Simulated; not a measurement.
# Al2O3 (R-3c): V_Al, q = 0

One charge state (0) of a vacancy in Al2O3 (R-3c), run in a cell of 80 host atoms with 1 Al taken out.

Method: plane-wave PAW DFT, PBEsol and r2SCAN; relaxation and single points of a defect supercell.

**1. The starting structure**

The cell holds 79 atoms: 31 Al and 48 O. Cell: a = 10.280 Å, b = 10.280 Å, c = 10.280 Å, α = 55.3°, β = 55.3°, γ = 55.3°. It derives from Al2O3 (space group R-3c). Nearest the centre at fractional (0.426, 0.426, 0.426): O25 at 1.86 Å, O19 at 1.86 Å, O48 at 1.86 Å, O17 at 1.97 Å, O24 at 1.97 Å, O46 at 1.97 Å, Al1 at 2.66 Å, Al32 at 2.80 Å.

Coordinates:

```xyz
79
Lattice="4.7739 2.7562 8.6765 -4.7739 2.7562 8.6765 0.0000 -5.5124 8.6765" Properties=species:S:1:pos:R:3 pbc="T T T"
Al    0.0000    0.0000    8.4326
Al    0.0000    0.0000    1.9252
Al    0.0000    0.0000    4.5822
O     0.9268   -1.3781    5.4228
O     1.6569    0.1136    7.5920
O    -1.6569   -0.1136    5.4228
O     0.7301    1.4917    5.4228
O    -0.7301   -1.4917    7.5920
O    -0.9268    1.3781    7.5920
Al    0.0000   -2.7562   12.7708
Al    0.0000   -2.7562   15.4279
Al    0.0000   -2.7562    6.2634
Al    0.0000   -2.7562    8.9205
O     0.9268   -4.1343    9.7611
O     1.6569   -2.6426   11.9302
O    -1.6569   -2.8698    9.7611
O     0.7301   -1.2645    9.7611
O    -0.7301   -4.2479   11.9302
O    -0.9268   -1.3781   11.9302
Al   -2.3869    1.3781   12.7708
Al   -2.3869    1.3781   15.4279
Al   -2.3869    1.3781    6.2634
Al   -2.3869    1.3781    8.9205
O    -1.4601    0.0000    9.7611
O    -0.7301    1.4917   11.9302
O    -4.0438    1.2645    9.7611
O    -1.6569    2.8698    9.7611
O    -3.1170   -0.1136   11.9302
O    -3.3137    2.7562   11.9302
Al   -2.3869   -1.3781   17.1091
Al   -2.3869   -1.3781   19.7662
Al   -2.3869   -1.3781   10.6017
Al   -2.3869   -1.3781   13.2588
O    -1.4601   -2.7562   14.0994
O    -0.7301   -1.2645   16.2685
O    -4.0438   -1.4917   14.0994
O    -1.6569    0.1136   14.0994
O    -3.1170   -2.8698   16.2685
O    -3.3137    0.0000   16.2685
Al    2.3869    1.3781   12.7708
Al    2.3869    1.3781   15.4279
Al    2.3869    1.3781    6.2634
Al    2.3869    1.3781    8.9205
O     3.3137    0.0000    9.7611
O     4.0438    1.4917   11.9302
O     0.7301    1.2645    9.7611
O     3.1170    2.8698    9.7611
O     1.6569   -0.1136   11.9302
O     1.4601    2.7562   11.9302
Al    2.3869   -1.3781   17.1091
Al    2.3869   -1.3781   19.7662
Al    2.3869   -1.3781   10.6017
Al    2.3869   -1.3781   13.2588
O     3.3137   -2.7562   14.0994
O     4.0438   -1.2645   16.2685
O     0.7301   -1.4917   14.0994
O     3.1170    0.1136   14.0994
O     1.6569   -2.8698   16.2685
O     1.4601    0.0000   16.2685
Al    0.0000    2.7562   17.1091
Al    0.0000    2.7562   19.7662
Al    0.0000    2.7562   10.6017
Al    0.0000    2.7562   13.2588
O     0.9268    1.3781   14.0994
O     1.6569    2.8698   16.2685
O    -1.6569    2.6426   14.0994
O     0.7301    4.2479   14.0994
O    -0.7301    1.2645   16.2685
O    -0.9268    4.1343   16.2685
Al    0.0000    0.0000   21.4474
Al    0.0000    0.0000   24.1045
Al    0.0000    0.0000   14.9400
Al    0.0000    0.0000   17.5970
O     0.9268   -1.3781   18.4376
O     1.6569    0.1136   20.6068
O    -1.6569   -0.1136   18.4376
O     0.7301    1.4917   18.4376
O    -0.7301   -1.4917   20.6068
O    -0.9268    1.3781   20.6068
```

The host's dielectric constants go in as inputs: (3.30, 3.30, 3.26) for the electrons alone, (9.72, 9.72, 11.81) with the ions, from a response run on this crystal (DFPT, PBEsol) at that run's own cell.

The cell's shortest repeat is 9.5 Å.

The run is spin-polarised, with the moment locked to 3 μB.

**2. Geometry, PBEsol**

Each atom starts 0.05 Å or so off its site in a random direction: a symmetric start keeps its symmetry, and would miss off-centre moves and Jahn–Teller distortions. Forces are taken at one point at (¼, ¼, ¼). The moment is locked at 3 μB to get this spin state; other moments, where tried, are runs of their own.

Contents of q0_M3.relax/input.yaml:

```yaml
crystal:
  lattice:
    - [2.38693371, 1.37809682, 4.33826903]
    - [-2.38693371, 1.37809682, 4.33826903]
    - [0.0, -2.75619364, 4.33826903]
  atoms:
    - { symbol: Al, position: [0.64792089, 0.64792089, 0.64792089] }
    - { symbol: Al, position: [0.85207911, 0.85207911, 0.85207911] }
    - { symbol: Al, position: [0.14792089, 0.14792089, 0.14792089] }
    - { symbol: Al, position: [0.35207911, 0.35207911, 0.35207911] }
    - { symbol: O, position: [0.44414023, 0.05585977, 0.75] }
    - { symbol: O, position: [0.94414023, 0.25, 0.55585977] }
    - { symbol: O, position: [0.05585977, 0.75, 0.44414023] }
    - { symbol: O, position: [0.75, 0.44414023, 0.05585977] }
    - { symbol: O, position: [0.25, 0.55585977, 0.94414023] }
    - { symbol: O, position: [0.55585977, 0.94414023, 0.25] }
  supercell: [2, 2, 2]
  defects: [{ vacancy: 1 }]
basis:
  ecutwfc: 420
  xc_grid: 2
hamiltonian:
  xc: pbesol
kpoints:
  mp_grid: { grid: [1, 1, 1], shift: [0.25, 0.25, 0.25] }
magnetization:
  spin_polarized: true
  initial_magnetization: 3
  spin_locking: { lock_magnetization: hard }
scf:
  occupations: { method: fixed }
  max_iter: 60
output:
  forces: true
  charged_corrections: { epsilon: [3.3, 3.3, 3.26], static_epsilon: [9.72, 9.72, 11.81] }
relax:
  f_tol: 0.02
  max_steps: 80
  random_displacement: { amplitude: 0.05, seed: 9091 }
checkpoint:
  write: "../q0_M3.relax.run"
  compress: false
  write_wavefunctions: true
  write_every: 100000
```

Command:

```bash
$ dft run input.yaml --threads 8 --pin off --max-ram 22609MiB --backend cpu --events-out ev --progress --plain --runs-dir out
```

Numbers of over 12 decimals in the logs are rounded to 6 here.

What it wrote:

```text
[... repeated set-up lines and file paths are left out, and long positions are rounded to six places ...]
Engine: dft, aarch64-unknown-linux-gnu
Pseudopotentials: kind: paw
Pseudopotential: Al, paw, valence charge 3, recommended cutoff 420 eV (normal), Al.paw
Pseudopotential: O, paw, valence charge 6, recommended cutoff 420 eV (normal), O.paw
Functional definition: PBEsol
  exchange = pbesol_x
  correlation = pbesol_c
Crystal: 79 atoms, lattice volume = 684.980 Å³
Basis set: ecut = 420 eV, 13367 PW (Γ), exchange–correlation on 144×144×144 points (8 copies of the dense FFT grid, shifted against one another)
Bands: 271, of which v1, the nominal top of the filled ones, is band 191 counted from 1 (190 counted from 0)
Symmetry: 1 space group operations
k-points: 1
Non-local potential: Al, projectors of the file, l = 0: 2, l = 1: 2, l = 2: 1
Non-local potential: O, projectors of the file, l = 0: 2, l = 1: 2, l = 2: 1
PAW form: soft (Blöchl's): semilocal exchange-correlation on the pseudo side does not see the compensation charge
PAW frozen core: Al, regenerated for the run's functional, and the local potential with it (the file was generated under x = pbe(κ = 0.804, μ = 0.219515), c = pbe(β = 0.066725))
PAW frozen core: O, regenerated for the run's functional, and the local potential with it (the file was generated under x = pbe(κ = 0.804, μ = 0.219515), c = pbe(β = 0.066725))
PAW one-centre angular grid: Al, 110 points (default); XC on 64 Gauss nodes
PAW one-centre angular grid: O, 110 points (default); XC on 64 Gauss nodes
Initial density: superposition of atomic densities (chi_scale 0.1, normalization cell, long waves kept (reshape's long-wave potential 0.25 eV rms))
Starting moments: Σ|m| = 3 μB on 79 of 79 sites
Initial wavefunctions: pseudopotential atomic-orbital guess
Functional: x = pbesol(κ = 0.804, μ = 0.123457), c = pbesol(β = 0.046)
SCF iter   1: F=—  HF=-43316.171076 eV  |F-HF|=—  |Δ(HF+E_count)|=         —  Δρ=6.45e-2 (↑5.77e-2 ↓6.45e-2)  dr2=9.27e1  dr2_m=2.24e0  M=3.000 μB ∫|m|=3.048 μB  β_m=0.30  ethr=3.10e-3  ⟨swp⟩=5.0  Hψ=1648  notcnv=0  defer=154
preconditioner: auto → Resta (q_TF=auto, 2.474 Å⁻¹)  ε∞=3.4  [insulator: Δε(μ)=0.227 eV  Ē_g=17.994 eV  n_scr=174 (ndim 8)  ℏωp=27.7 eV  f_vac=0.000  ε∞_Penn≈3.4]
spin=Collinear: Resta preconditioning applied to the charge; magnetization (m = ρ↑ − ρ↓) channel mixes plain (no charge-response kernel on spin).
SCF iter   2: F=—  HF=-43297.450089 eV  |F-HF|=—  |Δ(HF+E_count)|=    1.87e1  Δρ=4.58e-2 (↑2.99e-2 ↓4.58e-2)  dr2=3.43e1  dr2_m=2.10e0  M=3.000 μB ∫|m|=3.090 μB  β_m=0.38  ethr=3.10e-3  ⟨swp⟩=2.5  Hψ=925  notcnv=0  defer=156
SCF iter   3: F=—  HF=-43293.898481 eV  |F-HF|=—  |Δ(HF+E_count)|=    3.55e0  Δρ=4.05e-2 (↑1.93e-2 ↓4.05e-2)  dr2=2.09e1  dr2_m=1.73e0  M=3.000 μB ∫|m|=3.141 μB  β_m=0.37  ethr=3.10e-3  ⟨swp⟩=2.5  Hψ=968  notcnv=0  defer=155
SCF iter   4: F=—  HF=-43291.092036 eV  |F-HF|=—  |Δ(HF+E_count)|=    2.81e0  Δρ=2.39e-2 (↑1.19e-2 ↓2.39e-2)  dr2=5.86e0  dr2_m=7.16e-1  M=3.000 μB ∫|m|=3.103 μB  β_m=0.65  ethr=3.10e-3  ⟨swp⟩=2.0  Hψ=635  notcnv=0  defer=156
SCF iter   5: F=—  HF=-43292.019253 eV  |F-HF|=—  |Δ(HF+E_count)|=   9.27e-1  Δρ=3.56e-2 (↑7.23e-3 ↓3.56e-2)  dr2=1.35e1  dr2_m=1.56e0  M=3.000 μB ∫|m|=3.259 μB  β_m=0.47  ethr=1.54e-3  ⟨swp⟩=2.5  Hψ=780  notcnv=0  defer=157  recentre
SCF iter   6: F=—  HF=-43290.769590 eV  |F-HF|=—  |Δ(HF+E_count)|=    1.25e0  Δρ=2.35e-2 (↑3.14e-3 ↓2.35e-2)  dr2=5.67e0  dr2_m=7.90e-1  M=3.000 μB ∫|m|=3.192 μB  β_m=0.34  ethr=1.54e-3  ⟨swp⟩=2.5  Hψ=853  notcnv=0  defer=156
SCF iter   7: F=—  HF=-43290.763174 eV  |F-HF|=—  |Δ(HF+E_count)|=   6.42e-3  Δρ=2.32e-2 (↑1.61e-3 ↓2.32e-2)  dr2=5.26e0  dr2_m=8.19e-1  M=3.000 μB ∫|m|=3.234 μB  β_m=0.33  ethr=1.49e-3  ⟨swp⟩=1.5  Hψ=475  notcnv=0  defer=152
SCF iter   8: F=—  HF=-43290.589374 eV  |F-HF|=—  |Δ(HF+E_count)|=   1.74e-1  Δρ=1.31e-2 (↑1.09e-3 ↓1.31e-2)  dr2=1.42e0  dr2_m=2.57e-1  M=3.000 μB ∫|m|=3.176 μB  β_m=0.25  ethr=1.38e-3  ⟨swp⟩=1.0  Hψ=391  notcnv=0  defer=151
SCF iter   9: F=—  HF=-43290.552071 eV  |F-HF|=—  |Δ(HF+E_count)|=   3.73e-2  Δρ=7.24e-3 (↑8.39e-4 ↓7.24e-3)  dr2=3.74e-1  dr2_m=8.57e-2  M=3.000 μB ∫|m|=3.168 μB  β_m=0.63  ethr=3.73e-4  ⟨swp⟩=1.5  Hψ=559  notcnv=0  defer=154
SCF iter  10: F=—  HF=-43290.672071 eV  |F-HF|=—  |Δ(HF+E_count)|=   1.20e-1  Δρ=1.98e-2 (↑1.38e-3 ↓1.98e-2)  dr2=3.56e0  dr2_m=5.62e-1  M=3.000 μB ∫|m|=3.233 μB  β_m=0.38  ethr=9.82e-5  ⟨swp⟩=2.0  Hψ=692  notcnv=0  defer=157  recentre
SCF iter  11: F=—  HF=-43290.552299 eV  |F-HF|=—  |Δ(HF+E_count)|=   1.20e-1  Δρ=5.60e-3 (↑5.18e-4 ↓5.60e-3)  dr2=2.38e-1  dr2_m=5.08e-2  M=3.000 μB ∫|m|=3.173 μB  β_m=0.39  ethr=9.82e-5  ⟨swp⟩=2.0  Hψ=690  notcnv=0  defer=157
SCF iter  12: F=—  HF=-43290.550284 eV  |F-HF|=—  |Δ(HF+E_count)|=   2.01e-3  Δρ=2.88e-3 (↑2.29e-4 ↓2.88e-3)  dr2=6.30e-2  dr2_m=1.30e-2  M=3.000 μB ∫|m|=3.177 μB  β_m=0.43  ethr=6.25e-5  ⟨swp⟩=1.5  Hψ=393  notcnv=0  defer=156
SCF iter  13: F=—  HF=-43290.549900 eV  |F-HF|=—  |Δ(HF+E_count)|=   3.84e-4  Δρ=1.98e-3 (↑1.85e-4 ↓1.98e-3)  dr2=3.30e-2  dr2_m=6.11e-3  M=3.000 μB ∫|m|=3.181 μB  β_m=0.41  ethr=1.65e-5  ⟨swp⟩=1.5  Hψ=393  notcnv=0  defer=156
SCF iter  14: F=—  HF=-43290.549368 eV  |F-HF|=—  |Δ(HF+E_count)|=   5.32e-4  Δρ=9.26e-4 (↑1.06e-4 ↓9.26e-4)  dr2=6.03e-3  dr2_m=1.33e-3  M=3.000 μB ∫|m|=3.183 μB  β_m=0.40  ethr=8.67e-6  ⟨swp⟩=2.0  Hψ=394  notcnv=0  defer=156
SCF iter  15: F=—  HF=-43290.550309 eV  |F-HF|=—  |Δ(HF+E_count)|=   9.41e-4  Δρ=1.85e-3 (↑8.51e-5 ↓1.85e-3)  dr2=3.22e-2  dr2_m=5.27e-3  M=3.000 μB ∫|m|=3.184 μB  β_m=0.34  ethr=1.58e-6  ⟨swp⟩=2.0  Hψ=699  notcnv=0  defer=156  recentre
SCF iter  16: F=—  HF=-43290.549729 eV  |F-HF|=—  |Δ(HF+E_count)|=   5.80e-4  Δρ=5.46e-4 (↑5.28e-5 ↓5.46e-4)  dr2=2.67e-3  dr2_m=4.66e-4  M=3.000 μB ∫|m|=3.184 μB  β_m=0.28  ethr=1.58e-6  ⟨swp⟩=2.0  Hψ=541  notcnv=0  defer=156
SCF iter  17: F=—  HF=-43290.549667 eV  |F-HF|=—  |Δ(HF+E_count)|=   6.23e-5  Δρ=1.30e-4 (↑2.78e-5 ↓1.30e-4)  dr2=1.29e-4  dr2_m=3.07e-5  M=3.000 μB ∫|m|=3.184 μB  β_m=0.30  ethr=7.01e-7  ⟨swp⟩=1.0  Hψ=391  notcnv=0  defer=156
SCF iter  18: F=—  HF=-43290.549665 eV  |F-HF|=—  |Δ(HF+E_count)|=   1.45e-6  Δρ=5.06e-5 (↑1.85e-5 ↓5.06e-5)  dr2=2.25e-5  dr2_m=4.05e-6  M=3.000 μB ∫|m|=3.184 μB  β_m=0.27  ethr=3.37e-8  ⟨swp⟩=2.0  Hψ=683  notcnv=0  defer=156
SCF iter  19: F=—  HF=-43290.549665 eV  |F-HF|=—  |Δ(HF+E_count)|=   6.92e-7  Δρ=2.82e-5 (↑1.09e-5 ↓2.82e-5)  dr2=5.92e-6  dr2_m=1.28e-6  M=3.000 μB ∫|m|=3.184 μB  β_m=0.27  ethr=2.62e-9  ⟨swp⟩=3.5  Hψ=1241  notcnv=0
SCF iter  20: F=-43290.549664 eV  HF=-43290.549665 eV  |F-HF|=1.17e-6  |Δ(HF+E_count)|=   1.50e-7  Δρ=1.46e-5 (↑5.69e-6 ↓1.46e-5)  dr2=1.84e-6  dr2_m=3.63e-7  M=3.000 μB ∫|m|=3.184 μB  ethr=1.55e-9  ⟨swp⟩=2.5  Hψ=939  notcnv=0
SCF 1 converged in 20 iterations: F = -43290.549664 eV  dr2 = 1.84e-6
  greatest PAW one-centre occupation: 0.872 electrons in one spin orbital (limit 2), on the O atom at site 47 (counted from 0), in its partial waves of l = 0
relax step   1: F+E_penalty+E_count = -43290.54966375 eV  Δ(F+E_penalty+E_count) = +0.000e0 eV  max|allowed force component| = 2.665e0 eV/Å  Δτ_max = 0.0000 Å  (20 SCF iters, dr2 threshold 1.00e-5 eV, accepted)
[... the SCF cycles and remarks between the steps are left out from here to the last step ...]
relax step   2: F+E_penalty+E_count = -43292.39339173 eV  Δ(F+E_penalty+E_count) = -1.844e0 eV  max|allowed force component| = 1.772e0 eV/Å  Δτ_max = 0.1094 Å  (16 SCF iters, dr2 threshold 1.00e-4 eV, accepted)
relax step   3: F+E_penalty+E_count = -43293.58838869 eV  Δ(F+E_penalty+E_count) = -1.195e0 eV  max|allowed force component| = 2.176e-1 eV/Å  Δτ_max = 0.1064 Å  (17 SCF iters, dr2 threshold 1.00e-4 eV, accepted)
relax step   4: F+E_penalty+E_count = -43293.61871379 eV  Δ(F+E_penalty+E_count) = -3.033e-2 eV  max|allowed force component| = 2.087e-1 eV/Å  Δτ_max = 0.0400 Å  (20 SCF iters, dr2 threshold 2.96e-6 eV, accepted)
relax step   5: F+E_penalty+E_count = -43293.62595894 eV  Δ(F+E_penalty+E_count) = -7.245e-3 eV  max|allowed force component| = 1.219e-1 eV/Å  Δτ_max = 0.0251 Å  (15 SCF iters, dr2 threshold 2.72e-6 eV, accepted)
relax step   6: F+E_penalty+E_count = -43293.62944047 eV  Δ(F+E_penalty+E_count) = -3.482e-3 eV  max|allowed force component| = 1.953e-2 eV/Å  Δτ_max = 0.0104 Å  (13 SCF iters, dr2 threshold 5.07e-6 eV, accepted)
iter 1 solved again at ethr=3.34e-11 eV; its pass at ethr=3.10e-3 eV (dr2=1.27e-7 eV) is discarded
SCF iter   1: F=—  HF=-43293.629441 eV  |F-HF|=—  |Δ(HF+E_count)|=         —  Δρ=3.88e-6 (↑2.55e-6 ↓3.88e-6)  dr2=1.29e-7  dr2_m=3.11e-8  M=3.000 μB ∫|m|=3.209 μB  β_m=0.30  ethr=3.34e-11  ⟨swp⟩=1.0  Hψ=1232  notcnv=0  defer=151
SCF iter   2: F=—  HF=-43293.629441 eV  |F-HF|=—  |Δ(HF+E_count)|=   1.04e-8  Δρ=8.29e-6 (↑1.90e-6 ↓8.29e-6)  dr2=5.61e-7  dr2_m=1.17e-7  M=3.000 μB ∫|m|=3.209 μB  β_m=0.36  ethr=3.34e-11  ⟨swp⟩=1.0  Hψ=391  notcnv=0  defer=151  recentre
SCF iter   3: F=—  HF=-43293.629441 eV  |F-HF|=—  |Δ(HF+E_count)|=   5.06e-8  Δρ=2.56e-5 (↑1.77e-6 ↓2.56e-5)  dr2=5.65e-6  dr2_m=9.93e-7  M=3.000 μB ∫|m|=3.209 μB  β_m=0.23  ethr=3.34e-11  ⟨swp⟩=2.0  Hψ=398  notcnv=0  defer=151
SCF iter   4: F=—  HF=-43293.629441 eV  |F-HF|=—  |Δ(HF+E_count)|=   4.35e-8  Δρ=9.24e-6 (↑1.18e-6 ↓9.24e-6)  dr2=6.72e-7  dr2_m=1.42e-7  M=3.000 μB ∫|m|=3.209 μB  β_m=0.19  ethr=3.34e-11  ⟨swp⟩=2.0  Hψ=541  notcnv=0  defer=151
SCF iter   5: F=—  HF=-43293.629441 eV  |F-HF|=—  |Δ(HF+E_count)|=   1.89e-7  Δρ=5.19e-5 (↑8.67e-7 ↓5.19e-5)  dr2=2.29e-5  dr2_m=4.15e-6  M=3.000 μB ∫|m|=3.209 μB  β_m=0.11  ethr=3.34e-11  ⟨swp⟩=2.0  Hψ=718  notcnv=0  defer=151  recentre
SCF iter   6: F=-43293.629441 eV  HF=-43293.629441 eV  |F-HF|=7.20e-9  |Δ(HF+E_count)|=   1.88e-7  Δρ=1.06e-6 (↑5.04e-7 ↓1.06e-6)  dr2=1.19e-8  dr2_m=1.82e-9  M=3.000 μB ∫|m|=3.209 μB  ethr=2.62e-11  ⟨swp⟩=2.0  Hψ=1356  notcnv=0
SCF 7 converged in 6 iterations: F = -43293.629441 eV  dr2 = 1.19e-8
relax step   7: F+E_penalty+E_count = -43293.62944052 eV  Δ(F+E_penalty+E_count) = -4.928e-8 eV  max|allowed force component| = 1.956e-2 eV/Å  Δτ_max = 0.0000 Å  (6 SCF iters, accepted)
NSCF: frozen V_eff on 1 k-points
the band table was solved once a step of the walk had ended and its energy, with any forces and stress, was formed, with the checks that follow a solve (2838 applications of the Hamiltonian). They found nothing against the state; [...]
SCF converged after 6 iterations
Stability checked in part: among states of this total moment the steps that led to this state did not find it unstable. No probe was made; neither looks for a lower state of another moment (fixed_total_moment; see scf.lower_state_search)
Magnetization: 3.0000 μB (192.0000 up, 189.0000 down)
Absolute magnetization: 3.2116 μB (∫|ρ↑−ρ↓|, with the PAW one-centre terms)
Spin contamination: 0.0059 ħ² per cell (⟨S²⟩ above its minimum at these occupations)
Per-site moments (μB) at R_I (Å): [(-0.00203251, 0.778637), (-0.000228254, 0.767239), (-4.498238475025892e-5, 0.766200), [... 76 left out ...]
Free energy (F): -43293.629441 eV
Harris-Foulkes:  -43293.629441 eV  (|F-HF|=7.20e-9)
Internal energy: -43293.629441 eV  (E = F + TS)
E sigma→0 (E₀):  -43293.629441 eV
Fermi energy:    7.502623 (↑ 7.180850, ↓ 7.502623) eV
--- Per-component energies (eV) ---
  E_band       = 343.921314
  E_kinetic    = 9384.968584
  E_local      = -16074.320358  (includes V_loc(G=0)·N_el)
  E_nonlocal   = 2607.153006
  E_hartree    = 5892.452124
  E_xc         = -4798.778725
  E_vxc        = -5500.030404  (∫ρ·V_xc dr)
  E_paw        = -21438.099373  (= ΣΔE_a)
  E_vpaw       = -1858.875079  (= ΣTr[D̂ρ^β])
  E_aug_tail   = 0.120799  (compensation charges beyond the density's cutoff)
  E_ewald      = -18869.412627
  E_core_change = 2.287129  (= ΣΔE_core)
  E_smearing   = -0.000000  (= −TS)
  E_closure    = -0.000000  (closes the sum)
  Σ components = -43293.629441   (vs F -43293.629441, Δ=0.00e0)
--- Forces (eV/Å), atoms counted from 1 ---
  atom   1  Al     0.00433434     0.00585550     0.00801271
  atom   2  Al    -0.00178476     0.00101367     0.00142426
  [... 14 atoms left out ...]
  atom  17  O     -0.01379413    -0.00641877    -0.00365740
  [... 1 atom left out ...]
  atom  19  O      0.00192049     0.00227133     0.00009616
  [... 4 atoms left out ...]
  atom  24  O     -0.00183253     0.00120393     0.00085439
  atom  25  O      0.00061981    -0.00527466    -0.00964055
  [... 6 atoms left out ...]
  atom  32  Al     0.00001419    -0.00260188    -0.00103456
  [... 13 atoms left out ...]
  atom  46  O      0.00846441    -0.00775477     0.00411497
  [... 1 atom left out ...]
  atom  48  O      0.00020556    -0.00404873     0.00283808
  [... 3 atoms left out ...]
  atom  52  Al     0.00849853     0.00590606     0.00029263
  [... 9 atoms left out ...]
  atom  62  Al    -0.00553695     0.00252411    -0.00477553
  [... 17 atoms left out ...]
  max |Σ_I F_I| component: 2.72e-5 eV/Å
--- Band table (eV) ---
  k-point 0 ↑: bands = ["-11.8611", "-11.3425", "-10.9339", "-10.9054", [... 263 left out ...] "20.3005", "20.3927", "20.4296", "20.4734"]
  k-point 0 ↓: bands = ["-11.8064", "-11.2799", "-10.8735", "-10.8496", [... 263 left out ...] "20.3408", "20.4108", "20.4508", "20.4925"]
--- Relaxed structure (7 steps of the walk, 7 accepted, 0 SCFs on fresh bases) ---
  F+E_penalty+E_count = -43293.62944052 eV   max|allowed force component| = 1.956e-2 eV/Å
  atoms:
    - { symbol: Al, position: [0.327362, 0.328710, 0.327381] }
    - { symbol: Al, position: [0.073629, 0.074786, 0.073563] }
    [... 14 atoms left out ...]
    - { symbol: O, position: [0.371152, 0.208887, 0.529698] }
    [... 1 atom left out ...]
    - { symbol: O, position: [0.260479, 0.476524, 0.641498] }
    [... 4 atoms left out ...]
    - { symbol: O, position: [0.207992, 0.531189, 0.370644] }
    - { symbol: O, position: [0.475411, 0.642769, 0.260351] }
    [... 6 atoms left out ...]
    - { symbol: Al, position: [0.084363, 0.571300, 0.566287] }
    [... 13 atoms left out ...]
    - { symbol: O, position: [0.529892, 0.372321, 0.207110] }
    [... 1 atom left out ...]
    - { symbol: O, position: [0.641601, 0.261609, 0.475231] }
    [... 3 atoms left out ...]
    - { symbol: Al, position: [0.566437, 0.085408, 0.570056] }
    [... 9 atoms left out ...]
    - { symbol: Al, position: [0.570062, 0.567899, 0.084091] }
    [... 17 atoms left out ...]
```

The job ended after 95 s (8 threads of Arm Neoverse V2, shared host; peak memory 2.3 GiB; 12 min of CPU time).

The steps of the relaxation:

```
step  energy less that of the first step (eV)  largest force component (eV/Å)
   1                                   0.0000                          2.6653
   2                                  -1.8437                          1.7722
   3                                  -3.0387                          0.2176
   4                                  -3.0690                          0.2087
   5                                  -3.0763                          0.1219
   6                                  -3.0798                          0.0195
   7                                  -3.0798                          0.0196
```

The atoms that moved most (Å, from the sites as typed, ahead of the random displacement, the mean shift of all atoms taken out):

```
atom      dx      dy      dz  length
 O48   0.163  -0.020   0.032   0.167
 O25  -0.063   0.152   0.033   0.167
 O19  -0.099  -0.130   0.032   0.167
 O46   0.028   0.077  -0.134   0.157
 O17   0.050  -0.060  -0.130   0.152
 O24  -0.077  -0.009  -0.130   0.151
 Al1  -0.001   0.000   0.102   0.102
Al32   0.068   0.060   0.003   0.091
```

The largest force component ends at 0.0196 eV/Å, within the tolerance of 0.02 eV/Å. The energy fell by 3.08 eV, counted from the randomly displaced start.

The atoms nearest to the centre after the run:

```
atom  distance (Å)
 O48         2.016
 O19         2.022
 O25         2.027
 O17         2.117
 O24         2.124
 O46         2.126
 Al1         2.557
Al52         2.706
Al32         2.715
Al62         2.717
```

(Part 1 of 2 ends here.)

[Logs are printed without paths, hosts, clocks, repeated set-up lines and the standing remarks that a program may print on its own settings, such as how far it seeks lower states.]

[Hosts, paths, dates, database ids (printed as entryN), source tags and the programs' standing remarks are cut or masked in the printed files.]

[A defect's name tells the site on which it was built; relaxed atoms can leave that site.]

[For some hosts the program warned that the k-mesh of the response run may be too coarse for force constants and the static dielectric constant; such warnings are not shown here.]
